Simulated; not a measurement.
# A test for a periodic distortion in a T-VSe2 monolayer in a cell of 4 units

Aim: test whether a periodic distortion survives relaxation in a T-VSe2 monolayer in a cell of 4 units, and see what it does to the bands.

Method: DFT, PBE, plane-wave PAW, default files, scalar-relativistic.

### 1. Set-up

The cell holds 3 atoms: 2 Se and 1 V. Cell: a = 3.355 Å, b = 3.355 Å, c = 18.067 Å, α = 90.0°, β = 90.0°, γ = 120.0°. It derives from VSe2. How the cell was made: sheets cut from a layered crystal; 1 sheet. Regions: L1, 1 atom (1 Se); L2, 1 atom (1 V); L3, 1 atom (1 Se). Vacuum lies along c.

### 2. The plain sheet

The plain sheet, as typed and not relaxed, is the reference.

Input file input.yaml:

```yaml
crystal:
  lattice:
    - [3.355, 0.0, 0.0]
    - [-1.6775, 2.90551523, 0.0]
    - [0.0, 0.0, 18.067]
  atoms:
    - { symbol: Se, position: [0.333333333, 0.666666667, 0.584878508] }
    - { symbol: V, position: [0.0, 0.0, 0.5], spin: 2.0 }
    - { symbol: Se, position: [0.666666667, 0.333333333, 0.415121492] }
magnetization:
  spin_polarized: true
kpoints:
  mp_grid: { grid: [18, 18, 1] }
  band_path:
    path:
      - [0.3333333333333, 0.3333333333333, 0.0]
      - [0.0, 0.0, 0.0]
      - [0.5, 0.0, 0.0]
      - [0.3333333333333, 0.3333333333333, 0.0]
    npoints: 20
scf:
  occupations: { method: fermi_dirac, width: 0.02 }
  n_extra_bands: 8
hamiltonian:
  xc: pbe
  pseudopotentials: { kind: paw }
output:
  forces: true
  write_potential: true
  volumetric_format: []
  dos:
    projected: true
    de: 0.05
    e_range: [-30, 12]
    method: { smearing: { sigma: 0.08, scheme: gaussian } }
  fatbands: true
```

Run with:

```
$ dft run input.yaml --threads 8 --pin off --max-ram 20480MiB --backend cpu --events-out ev --progress --plain --runs-dir out
```

Numbers of over 12 decimals in the logs are rounded to 6 here.

The program printed:

```text
scf.n_extra_bands = 8 over 23 filled bands (N_el = 45.0): the run solves 31 bands
Engine: dft, aarch64-unknown-linux-gnu
Pseudopotentials: kind: paw
Pseudopotential: Se, paw, valence charge 16, recommended cutoff 420 eV (normal), Se.paw
Pseudopotential: V, paw, valence charge 13, recommended cutoff 420 eV (normal), V.paw
Functional definition: PBE
  parameter kappa = 0.804
  parameter beta = 0.066725
  exchange = pbe_x(kappa = kappa, mu = beta*pi^2/3)
  correlation = pbe_c(beta = beta)
Crystal: 3 atoms, lattice volume = 176.117 Å³
Basis set: ecut = 420 eV, 3493 PW (Γ), exchange–correlation on 48×48×250 points (8 copies of the dense FFT grid, shifted against one another)
Bands: 31, of which v1, the nominal top of the filled ones, is band 23 counted from 1 (22 counted from 0)
Symmetry: 12 space group operations
Space group: P-3m1 (ITA 164), of the structure as read, at distance tolerance 5.6e-5 Å
Magnetic group: BNS 164.85 (UNI 1315), of the structure as read, at distance tolerance 5.6e-5 Å
k-points: 37 of 324
Non-local potential: Se, projectors of the file, l = 0: 2, l = 1: 2, l = 2: 3, l = 3: 1
Non-local potential: V, projectors of the file, l = 0: 3, l = 1: 2, l = 2: 3, l = 3: 1
PAW form: soft (Blöchl's): semilocal exchange-correlation on the pseudo side does not see the compensation charge
PAW one-centre angular grid: Se, 590 points (default); XC on 64 Gauss nodes
PAW one-centre angular grid: V, 590 points (default); XC on 64 Gauss nodes
Initial density: superposition of atomic densities (neutral atoms: chi_scale 0, normalization atom)
Starting moments: Σ|m| = 2 μB on 1 of 3 sites
Initial wavefunctions: pseudopotential atomic-orbital guess
Functional: x = pbe(κ = 0.804, μ = 0.219515), c = pbe(β = 0.066725)
SCF iter   1: F=—  HF=-13853.493005 eV  |F-HF|=—  |Δ(HF+E_count)|=         —  Δρ=3.87e-2 (↑3.87e-2 ↓1.94e-2)  dr2=1.72e0  dr2_m=1.17e0  M=0.601 μB ∫|m|=0.814 μB  β_m=0.30  ethr=3.10e-3  ⟨swp⟩=8.9  Hψ=11405  notcnv=0  defer=1
Mixer restart at iter 1: flushing history
preconditioner: auto → LDOS  [metal: Δε(μ)=0.031 eV  Ē_g=9.932 eV  σ=0.020 eV  W_gap=0.36  n_scr=18 (ndim 8)  ℏωp=11.5 eV  f_vac=0.634  D(μ)=1.51/eV (n_scr^D=6)]
spin=Collinear: LDOS preconditioning applied to the charge; magnetization (m = ρ↑ − ρ↓) channel mixes plain (no charge-response kernel on spin).
SCF iter   2: F=—  HF=-13852.797360 eV  |F-HF|=—  |Δ(HF+E_count)|=   6.96e-1  Δρ=2.36e-2 (↑2.36e-2 ↓1.40e-2)  dr2=4.55e-1  dr2_m=5.04e-1  M=0.642 μB ∫|m|=0.874 μB  β_m=0.50  ethr=3.10e-3  ⟨swp⟩=2.0  Hψ=3455  notcnv=0  defer=289
preconditioner: auto → Resta (q_TF=auto, 2.173 Å⁻¹)  ε∞=2.4  [insulator: Δε(μ)=0.064 eV  Ē_g=9.627 eV  σ=0.020 eV  W_gap=0.65  n_scr=18 (ndim 8)  ℏωp=11.5 eV  f_vac=0.638  D(μ)=1.08/eV (n_scr^D=6)  ε∞_Penn≈2.4  vacuum switching on, ρ_ref=6.7e-3 e/Å³]
spin=Collinear: Resta preconditioning applied to the charge; magnetization (m = ρ↑ − ρ↓) channel mixes plain (no charge-response kernel on spin).
SCF iter   3: F=—  HF=-13852.596442 eV  |F-HF|=—  |Δ(HF+E_count)|=   2.01e-1  Δρ=6.07e-3 (↑2.74e-3 ↓6.07e-3)  dr2=5.16e-2  dr2_m=2.20e-2  M=0.667 μB ∫|m|=0.925 μB  β_m=0.63  ethr=1.01e-3  ⟨swp⟩=2.0  Hψ=3070  notcnv=0  defer=289
SCF iter   4: F=—  HF=-13852.643914 eV  |F-HF|=—  |Δ(HF+E_count)|=   4.75e-2  Δρ=3.45e-3 (↑3.45e-3 ↓1.51e-3)  dr2=1.09e-2  dr2_m=8.39e-3  M=0.643 μB ∫|m|=0.884 μB  β_m=0.67  ethr=1.15e-4  ⟨swp⟩=3.1  Hψ=4589  notcnv=0  defer=289
SCF iter   5: F=—  HF=-13852.640895 eV  |F-HF|=—  |Δ(HF+E_count)|=   3.02e-3  Δρ=4.03e-4 (↑2.53e-4 ↓4.03e-4)  dr2=7.96e-4  dr2_m=2.05e-5  M=0.645 μB ∫|m|=0.885 μB  β_m=0.74  ethr=2.43e-5  ⟨swp⟩=3.0  Hψ=4218  notcnv=0  defer=251
SCF iter   6: F=—  HF=-13852.640885 eV  |F-HF|=—  |Δ(HF+E_count)|=   9.61e-6  Δρ=2.50e-4 (↑2.50e-4 ↓8.21e-5)  dr2=2.78e-4  dr2_m=1.32e-5  M=0.642 μB ∫|m|=0.877 μB  β_m=0.87  ethr=1.77e-6  ⟨swp⟩=2.2  Hψ=3259  notcnv=0  defer=251
SCF iter   7: F=—  HF=-13852.640926 eV  |F-HF|=—  |Δ(HF+E_count)|=   4.13e-5  Δρ=1.30e-4 (↑1.30e-4 ↓3.22e-5)  dr2=5.28e-5  dr2_m=4.35e-6  M=0.641 μB ∫|m|=0.876 μB  β_m=0.86  ethr=6.17e-7  ⟨swp⟩=2.0  Hψ=2555  notcnv=0  defer=251
SCF iter   8: F=—  HF=-13852.640926 eV  |F-HF|=—  |Δ(HF+E_count)|=   5.52e-7  Δρ=2.31e-5 (↑2.31e-5 ↓1.04e-5)  dr2=4.77e-7  dr2_m=4.10e-7  M=0.641 μB ∫|m|=0.875 μB  β_m=0.81  ethr=1.17e-7  ⟨swp⟩=2.1  Hψ=3136  notcnv=0  defer=251
SCF iter   9: F=—  HF=-13852.640926 eV  |F-HF|=—  |Δ(HF+E_count)|=   8.84e-8  Δρ=1.28e-5 (↑1.28e-5 ↓5.23e-6)  dr2=1.64e-7  dr2_m=1.26e-7  M=0.641 μB ∫|m|=0.875 μB  β_m=0.91  ethr=1.06e-9  ⟨swp⟩=2.3  Hψ=3918  notcnv=0  defer=251
SCF iter  10: F=—  HF=-13852.640926 eV  |F-HF|=—  |Δ(HF+E_count)|=   2.17e-8  Δρ=1.08e-6 (↑8.93e-7 ↓1.08e-6)  dr2=2.84e-9  dr2_m=9.50e-10  M=0.641 μB ∫|m|=0.874 μB  β_m=0.95  ethr=3.64e-10  ⟨swp⟩=2.0  Hψ=3216  notcnv=0  defer=251
SCF iter  11: F=-13852.640926 eV  HF=-13852.640926 eV  |F-HF|=2.04e-10  |Δ(HF+E_count)|=   1.35e-9  Δρ=2.54e-7 (↑2.29e-7 ↓2.54e-7)  dr2=3.48e-10  dr2_m=5.83e-11  M=0.641 μB ∫|m|=0.874 μB  ethr=6.31e-12  ⟨swp⟩=14.4  Hψ=16723  notcnv=0
SCF 1 converged in 11 iterations: F = -13852.640926 eV  dr2 = 3.48e-10
  greatest PAW one-centre occupation: 1.000 electrons in one spin orbital (limit 2), on the Se atom at site 2 (counted from 0), in its partial waves of l = 2
WARN: The output density's exchange-correlation potential varies sharply where the density is thin. Do not read a vacuum level from v_tot or v_xc, or from such a field of the output density. On a cell that repeats whose density bears no net charge and no dipole along the vacuum's axis use v_es (v_loc + v_h of the components); under efield.dipole_correction with no amplitude use v_es + v_field, which holds any externa [...]
NSCF: frozen V_eff on 61 k-points
SCF converged after 11 iterations
Magnetization: 0.6406 μB (22.8203 up, 22.1797 down)
Absolute magnetization: 0.8702 μB (∫|ρ↑−ρ↓|, with the PAW one-centre terms)
Spin contamination: 0.0245 ħ² per cell (⟨S²⟩ above its minimum at these occupations)
Per-site moments (μB) at R_I (Å): [(-0.037690, 1.019103), (0.623355, 1.019103), (-0.037690, 1.019103)]
Free energy (F): -13852.640926 eV
Harris-Foulkes:  -13852.640926 eV  (|F-HF|=2.04e-10)
Internal energy: -13852.638995 eV  (E = F + TS)
E sigma→0 (E₀):  -13852.639960 eV
Entropy (-TS):   -0.001931 eV (-0.644 meV/atom)
Fermi energy:    0.335173 eV
--- Per-component energies (eV) ---
  E_band       = -1386.799922
  E_kinetic    = 573.492931
  E_local      = -36204.201022  (includes V_loc(G=0)·N_el)
  E_nonlocal   = -1237.059231
  E_hartree    = 17801.324464
  E_xc         = -339.296499
  E_vxc        = -362.261238  (∫ρ·V_xc dr)
  E_paw        = -4935.112848  (= ΣΔE_a)
  E_vpaw       = 240.582212  (= ΣTr[D̂ρ^β])
  E_aug_tail   = -0.000834  (compensation charges beyond the density's cutoff)
  E_ewald      = 10488.214045
  E_smearing   = -0.001931  (= −TS)
  E_closure    = 0.000000  (closes the sum)
  Σ components = -13852.640926   (vs F -13852.640926, Δ=0.00e0)
--- Forces (eV/Å), atoms counted from 1 ---
  atom   1  Se     0.00000000    -0.00000000     0.49376657
  atom   2  V      0.00000000    -0.00000000     0.00000000
  atom   3  Se    -0.00000000     0.00000000    -0.49376657
  max |Σ_I F_I| component: 4.63e-18 eV/Å
--- Band table (eV; the first three rows and the last of 74) ---
  k-point 0 ↑: bands = [... 19 lower, -1.5615, -0.1232, -0.1232, 0.1664, 1.1487, 1.1487, 3.6812, 3.6812, ... 4 higher]
  k-point 1 ↑: bands = [... 19 lower, -1.3972, -0.2584, -0.2111, 0.1084, 1.0925, 1.2010, 3.4398, 3.6332, ... 4 higher]
  k-point 2 ↑: bands = [... 19 lower, -1.1745, -0.7421, -0.4150, 0.0278, 1.0358, 1.2971, 2.9391, 3.5181, ... 4 higher]
  k-point 36 ↓: bands = [... 19 lower, -2.9129, -2.2934, -2.2934, 1.4194, 1.5305, 1.5305, 2.9578, 2.9578, ... 4 higher]
```

Elapsed: 7.1 s, on 8 threads of Arm Neoverse V1, shared host; peak memory 0.82 GiB.

The column dr2 measures how far the density is from self-consistency, as an energy; F and HF (Harris–Foulkes) agree once it is small.

This step gave:

* free energy: -13852.6409 eV
* energy at zero smearing: -13852.6400 eV
* smearing term TS: 0.001931 eV
* Fermi energy: 0.3352 eV
* magnetization: 0.6406 μB
* absolute magnetization: 0.8702 μB
* site moments: -0.03769, 0.6234, -0.03769 μB
* symmetry operations: 12
* zero of energy: Fermi level
* share of occupied states in no projected shell: 0.0107 of the occupied states in the window
* DOS at the Fermi level: 1.470 states/eV/cell
* work function, upper face: 5.048 eV
* work function, lower face: 5.048 eV

The electronic bands at the labelled points (eV, zero at the Fermi level; # counts the bands kept):

```csv
point,up #4,up #5,up #6,up #7,down #4,down #5,down #6,down #7
K,-2.72,-2.72,0.35,0.57,-2.63,-2.63,1.08,1.20
halfway,-2.29,-1.35,-0.24,0.60,-2.09,-1.30,0.43,1.00
Γ,-0.46,-0.46,-0.17,0.81,0.22,0.22,0.49,0.75
halfway,-1.41,-1.20,-0.62,0.75,-1.40,-0.93,0.00,1.33
M,-2.27,-1.06,-0.94,0.41,-2.25,-1.09,-0.37,1.10
halfway,-2.62,-2.38,-0.04,0.54,-2.54,-2.33,0.48,1.19
K,-2.72,-2.72,0.35,0.57,-2.63,-2.63,1.08,1.20
```

From the Fermi level. The planar mean, electrostatic potential by z:

z (Å), planar mean, electrostatic potential (eV) and a bar from the least value:
```
      0.0       5.05 ##############################
      0.5       5.05 ##############################
      1.0       5.05 ##############################
      1.5       5.05 ##############################
      2.0       5.05 ##############################
      2.5       5.05 ##############################
      3.0       5.05 ##############################
      3.5       5.05 ##############################
      4.0       5.05 ##############################
      4.5       5.04 ##############################
      5.0       5.02 ##############################
      5.5       4.92 ##############################
      6.0       4.45 #############################
      6.5       2.34 ########################
      7.0      -3.05 ############
      7.5      -4.62 #########
      8.0      -5.40 #######
      8.5      -6.96 ####
      9.0      -8.64 
      9.5      -7.30 ###
     10.0      -5.51 #######
     10.5      -4.73 #########
     11.0      -3.46 ###########
     11.5       1.60 ######################
     12.0       4.33 ############################
     12.5       4.88 ##############################
     13.0       5.01 ##############################
     13.5       5.04 ##############################
     14.0       5.05 ##############################
     14.5       5.05 ##############################
     15.0       5.05 ##############################
     15.5       5.05 ##############################
     16.0       5.05 ##############################
     16.5       5.05 ##############################
     17.0       5.05 ##############################
     17.5       5.05 ##############################
```

The spectra weight each projected shell by its atomic cross section (Dirac–Hartree–Slater) and angular factor, for linear light with the analyser at 10° from the polarisation. Broadening, on top of any smearing of the DOS itself: a Gaussian of 0.3 eV and a Lorentzian of 0.1 eV plus 0.03 times the binding energy (full widths), Fermi edge at 77 K. Each atom is damped by exp[−depth/(λ cos θ)], θ = 60° from the normal, λ from the universal curve. Curves are cut 10 eV under the photon energy, above any shell that the free atom's threshold puts out of reach, or at the lower edge of the window: 11.2 eV at 21.2 eV, 16.1 eV at 40.8 eV, 16.1 eV at 1486.7 eV, 16.1 eV at 5414.7 eV and 16.1 eV at 8047.8 eV. Dipole terms alone, which is rough above 3 keV; no background, satellites or final-state effects.

How the area divides among the shells (%):

```csv
shell,21.2 eV,40.8 eV,1486.7 eV,5414.7 eV,8047.8 eV
Se 4s,0.0,6.4,41.3,64.2,72.0
Se 4p,86.5,23.3,54.0,34.0,26.2
V 4s,0.1,0.6,1.3,1.6,1.6
V 3d,13.4,69.7,3.3,0.3,0.1
```

This run is spin-polarised, with a net moment of 0.64 μB a cell. At the Fermi level the DOS is 1.47 states/eV a cell, and on the broadened curves V 3d holds 76 % of the total there.

[end of part 1 of 3]

[Logs are printed without paths, hosts, clocks, repeated set-up lines and the standing remarks that a program may print on its own settings, such as how far it seeks lower states.]

[Hosts, paths, dates, database ids (printed as entryN), source tags and the programs' standing remarks are cut or masked in the printed files.]

[Maps of the electrostatic potential energy from the program leave out the sawtooth potential of an applied field or a dipole correction, so their vacuum need not be flat; work functions include it.]
